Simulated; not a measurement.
# BaTiO3 (Barioperovskite, Amm2): energy less the reference against strain, fitted and tested on a withheld row

System: BaTiO3 (Barioperovskite, Amm2), 3 O, 1 Ti and 1 Ba in the cell. From the study “BaTiO3 (Barioperovskite, Amm2): modes against uniaxial strain along c”.

Method: DFT LDA, scalar-relativistic, plane waves, PAW; PAW set soft_1. Settings shared by all rows: cutoff 420 eV. Spin-orbit coupling is left out, which can matter for the heavy elements here. The PAW files were made for PBE; the program adapts parts of them to the functional of the run, but their partial waves stay those of PBE, an approximation that was not tested in this session. Only the zone centre was solved, so an instability at another wavevector cannot show here.

Stress is positive in compression; energies are extrapolated to zero smearing, and E0 is that at rest; imaginary frequencies occur in the series; the edges not held and the atoms are relaxed in each cell.

Results; the value marked ? is withheld:

```csv
strain (%),energy less the reference (meV/atom)
-4,18.12
-3,9.90
-2,4.26
-1,?
0,0.00
1,0.96
2,3.72
3,8.07
4,13.85
```

**Question.** What energy less the reference should the row at strain = -1 % hold? Fit a suitable law to the other rows.

**Law.** Counted from rest, the energy starts with the square of the strain, and a cubic term holds the first anharmonic part. In symbols, E = c2 x² + c3 x³, x in %, with energy less the reference in meV/atom.

**Fit.** Least squares on 7 rows gives c2 = 0.99882 and c3 = -0.033444.

```csv
strain (%),computed,fit,computed − fit
-4,18.12,18.122,-0.002
-3,9.90,9.892,0.008
-2,4.26,4.263,-0.003
1,0.96,0.965,-0.005
2,3.72,3.728,-0.008
3,8.07,8.086,-0.016
4,13.85,13.841,0.009
```

The cubic term is negative, so stretching costs less than compression of the same size.

**Prediction.** At strain = -1 % the law predicts 1.032 meV/atom. The computed value is 1.03 meV/atom, within one unit of its last digit of the prediction. The row lies between fitted rows, so this is an interpolation. The miss is of the size of the rounding of the printed values.

Wall times in the study that this comes from, which may hold more runs than are used here (LDA, BaTiO3, 5 atoms, cutoff 420 eV), all on 8 threads of Arm Neoverse V2, shared host:

| run | k-mesh | runs | wall time |
| --- | --- | --- | --- |
| cell relaxation | 6×6×6 | 1 | 11 s |
| cell relaxation | 8×8×8 | 10 | 16 to 33 s each |
| DFPT phonons | 8×8×8 | 9 | 1.7 to 2 min each |

[Logs are printed without paths, hosts, clocks, repeated set-up lines and the standing remarks that a program may print on its own settings, such as how far it seeks lower states.]

[Hosts, paths, dates, database ids (printed as entryN), source tags and the programs' standing remarks are cut or masked in the printed files.]
